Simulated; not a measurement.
# Band gap of ZnHOF (Pnma) from density functionals to GW, part 2 of 2

Aim: the gap of ZnHOF (Pnma) at several levels of theory on one structure, with the time that each takes.

Density functionals, hybrids and G0W0, plane waves, PAW. Known limits of the many-body steps: finite bands, screening cutoff and k mesh; no spin-orbit coupling in G0W0; d shells not analysed.

So far. Step 4 (PBE on the 2×8×6 mesh): Over mesh and path the gap is 2.728 eV, direct, at k = Γ. The pressure in this cell is 5 GPa; the cell is kept. PBE against PBEsol: 2.728 − 2.587 = +0.141 eV, with the same mesh, files and cutoff, and both edges at the same k points. Step 5 (HSE06 on the 2×6×4 mesh): Over mesh and listed points the gap is 4.727 eV, direct, at k = Γ. HSE06 against PBE: 4.727 − 2.728 = +1.999 eV.

In doubt: masses and optical values from hybrid runs of this build are listed as unsure (step 9), which bears on the screening that GW takes from such a start.

## Step 6: PBE0 on the 2×6×4 mesh

PBE0 mixes in a quarter of exact exchange at all distances.

This step: DFT, PBE0, plane waves, PAW; PAW set soft_1.

File input.yaml:

```yaml
crystal:
  lattice:
    - [10.228, 0.0, 0.0]
    - [0.0, 3.1125, 0.0]
    - [0.0, 0.0, 4.7165]
  atoms:
    - { symbol: Zn, position: [0.1282184739, 0.75, 0.524912331] }
    - { symbol: Zn, position: [0.3717815261, 0.25, 0.024912331] }
    - { symbol: Zn, position: [0.6282184739, 0.75, 0.975087669] }
    - { symbol: Zn, position: [0.8717815261, 0.25, 0.475087669] }
    - { symbol: H, position: [0.9141167078, 0.75, 0.9037693427] }
    - { symbol: H, position: [0.5858832922, 0.25, 0.4037693427] }
    - { symbol: H, position: [0.4141167078, 0.75, 0.5962306573] }
    - { symbol: H, position: [0.0858832922, 0.25, 0.0962306573] }
    - { symbol: O, position: [0.4418459365, 0.75, 0.795157278] }
    - { symbol: O, position: [0.0581540635, 0.25, 0.295157278] }
    - { symbol: O, position: [0.9418459365, 0.75, 0.704842722] }
    - { symbol: O, position: [0.5581540635, 0.25, 0.204842722] }
    - { symbol: F, position: [0.1935687898, 0.25, 0.8019459431] }
    - { symbol: F, position: [0.3064312102, 0.75, 0.3019459431] }
    - { symbol: F, position: [0.6935687898, 0.25, 0.6980540569] }
    - { symbol: F, position: [0.8064312102, 0.75, 0.1980540569] }
kpoints:
  mp_grid: { grid: [2, 6, 4] }
  band_path:
    path:
      - [0.0, 0.0, 0.0]
      - [0.5, 0.0, 0.0]
      - [0.5, 0.5, 0.0]
      - [0.0, 0.5, 0.0]
      - [0.0, 0.0, 0.5]
      - [0.5, 0.0, 0.5]
      - [0.5, 0.5, 0.5]
      - [0.0, 0.5, 0.5]
    npoints: 1
hamiltonian:
  xc: pbe0
  pseudopotentials: { kind: paw, paw: { folder: soft_1 } }
scf:
  occupations: { method: fixed }
  n_extra_bands: 9
output:
  eigenvalues: true
  write_density: true
  write_potential: true
  elf: true
  volumetric_format: npy
```

On the command line:

```sh
$ dft run input.yaml --threads 2 --pin off --max-ram 92160MiB --backend cuda --events-out ev --progress --plain --runs-dir out --devices 1 --max-vram 13GiB
```

Numbers of over 12 decimals in the logs are rounded to 6 here.

Output:

```text
[...]
GPUs: using 1 of 1 available (devices: 1).
[...]
GPU FFT provider: cuFFT
GPU libraries: cuBLAS 13.8.2, cuFFT 12.4.0, cuSOLVER 12.3.4
Crystal: 16 atoms, lattice volume = 150.148 Å³
Basis set: ecut = 420 eV, 2935 PW (Γ)
Bands: 61, of which v1, the nominal top of the filled ones, is band 52 counted from 1 (51 counted from 0)
Symmetry: 8 space group operations
[...]
k-points: 24 of 48
[...]
Fermi energy:    2.840085 eV
[...]
--- Band table (eV; the first three rows and the last of 24) ---
  k-point 0: bands = [... 48 lower, 2.1913, 2.3925, 2.7635, 2.8401, 8.3036, 10.7090, 11.1389, 13.2982, ... 5 higher]
  k-point 1: bands = [... 48 lower, 2.2099, 2.3632, 2.6912, 2.7520, 9.1562, 11.0637, 11.5603, 12.6244, ... 5 higher]
  k-point 2: bands = [... 48 lower, 2.2900, 2.2900, 2.6334, 2.6334, 10.8773, 10.8773, 12.0963, 12.0963, ... 5 higher]
  k-point 23: bands = [... 48 lower, 1.9977, 1.9977, 1.9977, 1.9977, 13.2394, 13.2394, 13.2394, 13.2394, ... 5 higher]
[key lines of the parts left out:]
Free energy (F): -18847.802193 eV
```

Elapsed: 45 s, on 1 × NVIDIA H100 80GB HBM3 (shared by 6 runs) with 2 threads of AMD EPYC 7R13 (Zen 3), shared host; peak memory 1.8 GiB; 76 s of CPU time.

This step gave:

| Property | Result |
| --- | --- |
| gap | 5.463 eV |
| valence top at | Γ |
| conduction bottom at | Γ |
| least direct gap | 5.463 eV |
| exact-exchange fraction | 0.25 |

Over mesh and listed points the gap is 5.463 eV, direct, at k = Γ. PBE0 against HSE06: 5.463 − 4.727 = +0.736 eV, with the same mesh, files and cutoff, and both edges at the same k points.

## Step 7: DDH-PBE0 on the 2×6×4 mesh

The input asks for a share of exact exchange of one over the crystal's ε∞, which the program works out first.

This step: DFT, dielectric-dependent PBE0 (fraction 1/eps_inf of PBE), plane waves, PAW; PAW set soft_1.

input.yaml: that of step 6 with these lines changed.

```diff
@@ -22,2 +22,3 @@
     - { symbol: F, position: [0.8064312102, 0.75, 0.1980540569] }
+  host: atoms
 kpoints:
@@ -36,3 +37,6 @@
 hamiltonian:
-  xc: pbe0
+  xc:
+    exchange: pbe
+    correlation: pbe
+    exx: { coeff: inverse_dielectric }
   pseudopotentials: { kind: paw, paw: { folder: soft_1 } }
@@ -43,5 +47 @@
   eigenvalues: true
-  write_density: true
-  write_potential: true
-  elf: true
-  volumetric_format: npy
```

Output:

```text
[...]
the fraction of exact exchange is that of a crystal of Zn4H4O4F4
GPUs: using 1 of 1 available (devices: 1).
[...]
a weight of exact exchange comes from the crystal, and the text's number only plans the run
Solving k-mesh 2×4×4 for the fraction of exact exchange
[...]
Fermi energy:    2.151279 eV
[...]
--- Band table (eV; the first three rows and the last of 24) ---
  k-point 0: bands = [... 48 lower, 1.4601, 1.6648, 2.0740, 2.1513, 8.6550, 11.0830, 11.5169, 13.7062, ... 5 higher]
  k-point 1: bands = [... 48 lower, 1.4836, 1.6377, 2.0007, 2.0613, 9.5129, 11.4478, 11.9614, 12.9982, ... 5 higher]
  k-point 2: bands = [... 48 lower, 1.5663, 1.5663, 1.9413, 1.9413, 11.2653, 11.2653, 12.5175, 12.5175, ... 5 higher]
  k-point 23: bands = [... 48 lower, 1.2678, 1.2678, 1.2678, 1.2678, 13.7183, 13.7183, 13.7183, 13.7183, ... 5 higher]
[key lines of the parts left out:]
Free energy (F): -18848.232458 eV
```

Elapsed: 58 s, on 1 × NVIDIA H100 80GB HBM3 (shared by 6 runs) with 2 threads; peak memory 2.4 GiB; 1.7 min of CPU time.

Numbers from this step:

| Property | Result |
| --- | --- |
| gap | 6.504 eV |
| valence top at | Γ |
| conduction bottom at | Γ |
| least direct gap | 6.504 eV |
| exact-exchange fraction | 0.3427 |

Over mesh and listed points the gap is 6.504 eV, direct, at k = Γ. DDH-PBE0 against PBE0: 6.504 − 5.463 = +1.041 eV, with the same mesh, files and cutoff, and both edges at the same k points.

## Step 8: G0W0@PBE, 2×4×4 mesh, 690 empty bands, screening to 160 eV, PAW set soft_1 files

G0W0 replaces the xc potential by a self-energy built once from the orbitals of the start. Levels are corrected in the window of bands that the input names, at points of the mesh.

This step: G0W0 on PBE, plane waves, PAW; PAW set soft_1.

input.yaml: that of step 7 with these lines changed.

```diff
@@ -22,21 +22,6 @@
     - { symbol: F, position: [0.8064312102, 0.75, 0.1980540569] }
-  host: atoms
 kpoints:
-  mp_grid: { grid: [2, 6, 4] }
-  band_path:
-    path:
-      - [0.0, 0.0, 0.0]
-      - [0.5, 0.0, 0.0]
-      - [0.5, 0.5, 0.0]
-      - [0.0, 0.5, 0.0]
-      - [0.0, 0.0, 0.5]
-      - [0.5, 0.0, 0.5]
-      - [0.5, 0.5, 0.5]
-      - [0.0, 0.5, 0.5]
-    npoints: 1
+  mp_grid: { grid: [2, 4, 4] }
 hamiltonian:
-  xc:
-    exchange: pbe
-    correlation: pbe
-    exx: { coeff: inverse_dielectric }
+  xc: pbe
   pseudopotentials: { kind: paw, paw: { folder: soft_1 } }
@@ -44,4 +29,7 @@
   occupations: { method: fixed }
-  n_extra_bands: 9
-output:
-  eigenvalues: true
+gw:
+  n_empty_bands: 690
+  ecut_chi: 160.0
+  qp_bands: [v4, c4]
+  qp_kpoints: band_edges
+  screening: { model: contour_deformation }
```

Output:

```text
GPUs: using 1 of 1 available (devices: 1).
[...]
GPU FFT provider: cuFFT
GPU libraries: cuBLAS 13.8.2, cuFFT 12.4.0, cuSOLVER 12.3.4
Crystal: 16 atoms, lattice volume = 150.148 Å³
Basis set: ecut = 420 eV, 2935 PW (Γ)
Bands: 68, of which v1, the nominal top of the filled ones, is band 52 counted from 1 (51 counted from 0)
Symmetry: 8 space group operations
[...]
k-points: 18 of 32
[...]
0    56     12.1429   -10.3577    -4.3019   -16.1192  0.8225    13.6281    13.6023  root
[...]
17    53     11.9615   -11.3272    -4.3681   -17.3098  0.8214    13.6066    13.5760  root
    17    54     11.9615   -11.3272    -4.3681   -17.3098  0.8214    13.6066    13.5760  root
    17    55     11.9615   -11.3272    -4.3681   -17.3098  0.8214    13.6066    13.5760  root
    17    56     11.9615   -11.3272    -4.3681   -17.3098  0.8214    13.6066    13.5760  root
[key lines of the parts left out:]
SCF converged after 11 iterations
Free energy (F): -18847.363648 eV
Fermi energy:    4.682211 eV
```

Elapsed: 48 s, on 1 × NVIDIA H100 80GB HBM3 (shared by 6 runs) with 2 threads; peak memory 3.2 GiB; 70 s of CPU time.

This step gave:

```yaml
bands_summed: 742
rpa_eps_infinity_on_this_mesh_eigenvalues: 2.708, 2.888, 2.944
plane_waves_in_the_screening_matrix: 699
g0w0_gap_over_the_corrected_points: 5.310 eV
k_of_the_valence_top: 0, 0, 0
k_of_the_conduction_bottom: 0, 0, 0
starting_gap_on_the_mesh: 2.726 eV
z_at_the_valence_top: 0.7794
z_at_the_conduction_bottom: 0.8479
least_direct_g0w0_gap_over_the_corrected_points: 5.310 eV
```

Over 10 of 18 irreducible mesh points the G0W0 gap is 5.310 eV, direct, at k = Γ. The PBE gap of this run on the mesh is 2.726 eV. The two states that bound the G0W0 gap lie that far apart at the start, so the correction of the gap is 5.310 − 2.726 = +2.584 eV.

## Step 9: G0W0@HSE06, 2×4×4 mesh, 320 empty bands, screening to 96 eV, PAW set soft_1 files

This step: G0W0 on HSE06, plane waves, PAW; PAW set soft_1.

input.yaml: that of step 8 with these lines changed.

```diff
@@ -25,3 +25,3 @@
 hamiltonian:
-  xc: pbe
+  xc: hse06
   pseudopotentials: { kind: paw, paw: { folder: soft_1 } }
@@ -30,4 +30,4 @@
 gw:
-  n_empty_bands: 690
-  ecut_chi: 160.0
+  n_empty_bands: 320
+  ecut_chi: 96
   qp_bands: [v4, c4]
```

Output:

```text
GPUs: using 1 of 1 available (devices: 1).
[...]
GPU FFT provider: cuFFT
GPU libraries: cuBLAS 13.8.2, cuFFT 12.4.0, cuSOLVER 12.3.4
Crystal: 16 atoms, lattice volume = 150.148 Å³
Basis set: ecut = 420 eV, 2935 PW (Γ)
Bands: 68, of which v1, the nominal top of the filled ones, is band 52 counted from 1 (51 counted from 0)
Symmetry: 8 space group operations
[...]
k-points: 18 of 32
[...]
0    55     10.7819   -10.5643    -3.3358   -15.0864  0.8656    11.9756    11.9681  root
     0    56     12.9430    -8.4081    -3.7197   -13.2893  0.8664    14.1127    14.1044  root
[...]
17    53     12.8766   -10.4242    -3.8286   -15.7032  0.8597    14.3401    14.3269  root
    17    54     12.8766   -10.4242    -3.8286   -15.7032  0.8597    14.3401    14.3269  root
    17    55     12.8766   -10.4242    -3.8286   -15.7032  0.8597    14.3401    14.3269  root
    17    56     12.8766   -10.4242    -3.8286   -15.7032  0.8597    14.3401    14.3269  root
[key lines of the parts left out:]
Free energy (F): -18846.695433 eV
Fermi energy:    3.246122 eV
```

Run time: 75 s. Hardware: 1 × NVIDIA H100 80GB HBM3 (shared by 6 runs) with 2 threads; peak memory 2.5 GiB.

Numbers from this step:

```yaml
bands_summed: 372
rpa_eps_infinity_on_this_mesh_eigenvalues: 2.323, 2.395, 2.411
plane_waves_in_the_screening_matrix: 335
g0w0_gap_over_the_corrected_points: 6.196 eV
k_of_the_valence_top: 0, 0, 0
k_of_the_conduction_bottom: 0, 0, 0
starting_gap_on_the_mesh: 4.729 eV
z_at_the_valence_top: 0.8217
z_at_the_conduction_bottom: 0.8791
least_direct_g0w0_gap_over_the_corrected_points: 6.196 eV
```

Over 9 of 18 irreducible mesh points the G0W0 gap is 6.196 eV, direct, at k = Γ. The HSE06 gap of this run on the mesh is 4.729 eV. The two states that bound the G0W0 gap lie that far apart at the start, so the correction of the gap is 6.196 − 4.729 = +1.467 eV. G0W0@HSE06 against G0W0@PBE with 372 bands (a further run, in the table below): 6.196 − 5.238 = +0.958 eV, with the same mesh, files and cutoffs, and both edges at the same k points.

## Step 10: G0W0@LDA, 2×4×4 mesh, 320 empty bands, screening to 96 eV, PAW set soft_1 files

This step: G0W0 on LDA, plane waves, PAW; PAW set soft_1.

input.yaml: that of step 9 with these lines changed.

```diff
@@ -25,4 +25,4 @@
 hamiltonian:
-  xc: hse06
-  pseudopotentials: { kind: paw, paw: { folder: soft_1 } }
+  xc: lda
+  pseudopotentials: { kind: paw, paw: { folder: soft_1 }, xc_functional: pbe }
 scf:
```

Output:

```text
GPUs: using 1 of 1 available (devices: 1).
[...]
GPU FFT provider: cuFFT
GPU libraries: cuBLAS 13.8.2, cuFFT 12.4.0, cuSOLVER 12.3.4
Crystal: 16 atoms, lattice volume = 150.148 Å³
Basis set: ecut = 420 eV, 2935 PW (Γ)
Bands: 68, of which v1, the nominal top of the filled ones, is band 52 counted from 1 (51 counted from 0)
Symmetry: 8 space group operations
[...]
k-points: 18 of 32
[...]
0    56     11.4752   -10.2963    -4.2992   -16.5340  0.8200    13.4691    13.4137  root
[...]
17    53     11.3105   -11.4658    -4.3508   -17.9222  0.8179    13.4819    13.4160  root
    17    54     11.3105   -11.4658    -4.3508   -17.9222  0.8179    13.4819    13.4160  root
    17    55     11.3105   -11.4658    -4.3508   -17.9222  0.8179    13.4819    13.4160  root
    17    56     11.3105   -11.4658    -4.3508   -17.9222  0.8179    13.4819    13.4160  root
[key lines of the parts left out:]
SCF converged after 11 iterations
Free energy (F): -18448.629575 eV
Fermi energy:    4.277225 eV
```

Elapsed: 13 s, on 1 × NVIDIA H100 80GB HBM3 (shared by 6 runs) with 2 threads; peak memory 1.8 GiB.

Numbers from this step:

```
bands summed                                    : 372
RPA ε∞ on this mesh (eigenvalues)               : 2.814, 3.020, 3.088
plane waves in the screening matrix             : 335
G0W0 gap over the corrected points              : 5.178 eV
k of the valence top                            : 0, 0, 0
k of the conduction bottom                      : 0, 0, 0
starting gap on the mesh                        : 2.506 eV
Z at the valence top                            : 0.7791
Z at the conduction bottom                      : 0.8458
least direct G0W0 gap over the corrected points : 5.178 eV
```

Over 10 of 18 irreducible mesh points the G0W0 gap is 5.178 eV, direct, at k = Γ. The LDA gap of this run on the mesh is 2.506 eV. The two states that bound the G0W0 gap lie that far apart at the start, so the correction of the gap is 5.178 − 2.506 = +2.672 eV. G0W0@LDA against G0W0@HSE06 with 372 bands: 5.178 − 6.196 = −1.018 eV, with the same mesh, files and cutoffs, and both edges at the same k points.

## Step 11: All levels together

Each gap is the least one over the points named; times are wall times on shared hosts, not benchmarks. A G0W0 time includes the run's own self-consistent start. Runs with listed points see these and the mesh alone, so an edge that moves elsewhere is missed. Rows marked * are further runs, not shown as steps, whose inputs differ from the G0W0 step on the same start in the columns given; solver thresholds can differ too.

| level | mesh | files, cutoff | bands summed, screening | points | gap (eV) | valence top | conduction bottom | least direct gap (eV) | time |
| --- | --- | --- | --- | --- | --- | --- | --- | --- | --- |
| LDA | 2×8×6 | soft_1 PAW, 420 eV | - | mesh and listed points | 2.509 | Γ | Γ | 2.509 | 3 s |
| PBEsol | 2×8×6 | soft_1 PAW, 420 eV | - | mesh and listed points | 2.587 | Γ | Γ | 2.587 | 4 s |
| PBE | 2×8×6 | soft_1 PAW, 420 eV | - | mesh and path | 2.728 | Γ | Γ | 2.728 | 20 s |
| HSE06 | 2×6×4 | soft_1 PAW, 420 eV | - | mesh and listed points | 4.727 | Γ | Γ | 4.727 | 70 s |
| PBE0 | 2×6×4 | soft_1 PAW, 420 eV | - | mesh and listed points | 5.463 | Γ | Γ | 5.463 | 45 s |
| DDH-PBE0 | 2×6×4 | soft_1 PAW, 420 eV | - | mesh and listed points | 6.504 | Γ | Γ | 6.504 | 58 s |
| G0W0@PBE* | 2×4×4 | soft_1 PAW, 420 eV | 165, 48 eV | 10 of 18 irreducible mesh points | 5.574 | Γ | Γ | 5.574 | 12 s |
| G0W0@PBE* | 2×4×4 | soft_1 PAW, 420 eV | 372, 96 eV | 10 of 18 irreducible mesh points | 5.238 | Γ | Γ | 5.238 | 19 s |
| G0W0@PBE | 2×4×4 | soft_1 PAW, 420 eV | 742, 160 eV | 10 of 18 irreducible mesh points | 5.310 | Γ | Γ | 5.310 | 48 s |
| G0W0@PBE* | 2×4×2 | soft_1 PAW, 420 eV | 372, 96 eV | 8 of 12 irreducible mesh points | 5.233 | Γ | Γ | 5.233 | 15 s |
| G0W0@HSE06 | 2×4×4 | soft_1 PAW, 420 eV | 372, 96 eV | 9 of 18 irreducible mesh points | 6.196 | Γ | Γ | 6.196 | 75 s |
| G0W0@LDA | 2×4×4 | soft_1 PAW, 420 eV | 372, 96 eV | 10 of 18 irreducible mesh points | 5.178 | Γ | Γ | 5.178 | 13 s |

## Step 12: Results

| Item | Value |
| --- | --- |
| LDA, over mesh and listed points | 2.509 eV |
| PBEsol, over mesh and listed points | 2.587 eV |
| PBE, over mesh and path | 2.728 eV |
| HSE06, over mesh and listed points | 4.727 eV |
| PBE0, over mesh and listed points | 5.463 eV |
| DDH-PBE0, over mesh and listed points | 6.504 eV |
| G0W0@PBE (742 bands, 2×4×4), over 10 of 18 irreducible mesh points | 5.310 eV |
| G0W0@HSE06, over 9 of 18 irreducible mesh points | 6.196 eV |
| G0W0@LDA, over 10 of 18 irreducible mesh points | 5.178 eV |
| known limits | finite bands, screening cutoff and k mesh; no spin-orbit coupling in G0W0; d shells not analysed |

The rows run from 2.509 eV (LDA) to 6.504 eV (DDH-PBE0). They differ in mesh, bands and screening cutoff of G0W0 and the points over which the gap was sought as well as in level, so only pairs that share these are like for like. PBEsol against LDA: 2.587 − 2.509 = +0.078 eV, with the same mesh, files and cutoff, and both edges at the same k points. PBE against PBEsol: 2.728 − 2.587 = +0.141 eV, with the same mesh, files and cutoff, and both edges at the same k points. PBE0 against HSE06: 5.463 − 4.727 = +0.736 eV, with the same mesh, files and cutoff, and both edges at the same k points. DDH-PBE0 against PBE0: 6.504 − 5.463 = +1.041 eV, with the same mesh, files and cutoff, and both edges at the same k points. G0W0@HSE06 against G0W0@PBE with 372 bands: 6.196 − 5.238 = +0.958 eV, with the same mesh, files and cutoffs, and both edges at the same k points. G0W0@LDA against G0W0@HSE06 with 372 bands: 5.178 − 6.196 = −1.018 eV, with the same mesh, files and cutoffs, and both edges at the same k points. The dielectric-dependent hybrid took 0.343 of exact exchange, against 0.25 in PBE0. G0W0@PBE (742 bands, 2×4×4) moves the gap of its own start on the mesh by 5.310 − 2.726 = +2.584 eV, between the same two levels. Both edges that PBE shows over mesh and path lie at k points where levels were corrected. Levels at other points were not corrected, so a lower G0W0 gap elsewhere in the zone is not ruled out. G0W0@HSE06 moves the gap of its own start on the mesh by 6.196 − 4.729 = +1.467 eV, between the same two levels. Both edges that HSE06 shows over mesh and listed points lie at k points where levels were corrected. Levels at other points were not corrected, so a lower G0W0 gap elsewhere in the zone is not ruled out. G0W0@LDA moves the gap of its own start on the mesh by 5.178 − 2.506 = +2.672 eV, between the same two levels. Both edges that LDA shows over mesh and listed points lie at k points where levels were corrected. Levels at other points were not corrected, so a lower G0W0 gap elsewhere in the zone is not ruled out. For G0W0@PBE: from 165 bands and 48 eV to 742 bands and 160 eV the gap moves by 5.310 − 5.574 = −0.264 eV (rung by rung 5.574, 5.238, 5.310 eV); bands and screening cutoff rise together, so their parts are not told apart. The gap turns back along the series (5.574, 5.238, 5.310 eV), so no line is drawn and the limit is not known. The other G0W0 rows are shown at one basis each (372 bands), so their distance from the limit is not known here. With the 2×4×2 mesh in place of the 2×4×4 mesh and all else as in the G0W0@PBE row with 372 bands, the gap differs by 5.233 − 5.238 = −0.005 eV, and that of the start by 2.727 − 2.726 = +0.001 eV. The G0W0 runs are scalar-relativistic. One-shot GW is known to converge slowly in bands for compounds with shallow d shells. The cell holds Zn; the filling of the d shell and its place against the gap were not analysed here. G0W0@PBE runs of this series with other atomic data on the same mesh, not shown as steps, give 5.204 eV (hard PAW, 1050 eV, 388 bands, screening to 96 eV; the table's row with the same empty bands and screening cutoff has 5.238 eV); where bands and cutoffs differ too, the part of the files is not isolated.

[Paths, hosts, dates, memory and timing lines, banners, echoed tables and standing remarks are left out of the program output.]

[Logs are printed without paths, hosts, clocks, repeated set-up lines and the standing remarks that a program may print on its own settings, such as how far it seeks lower states.]

[Runs of the session that timed out or met a known fault of the program may be left out.]

[Cells called generated may have been cut or substituted from an entry of the Crystallography Open Database or the Materials Project.]

[Hosts, paths, dates, database ids (printed as entryN), source tags and the programs' standing remarks are cut or masked in the printed files.]

[Where an RPA ε∞ is given, it is that of the G0W0 mesh and is not shown converged in it. Names of k-points follow the symmetry that the program found, which can be lower than the space group named. Band edges on a path are those of the sampled points; other points can move an edge, and change direct to indirect where valleys lie close.]

[Hybrid gaps are those of their k-mesh and are not shown converged in it.]
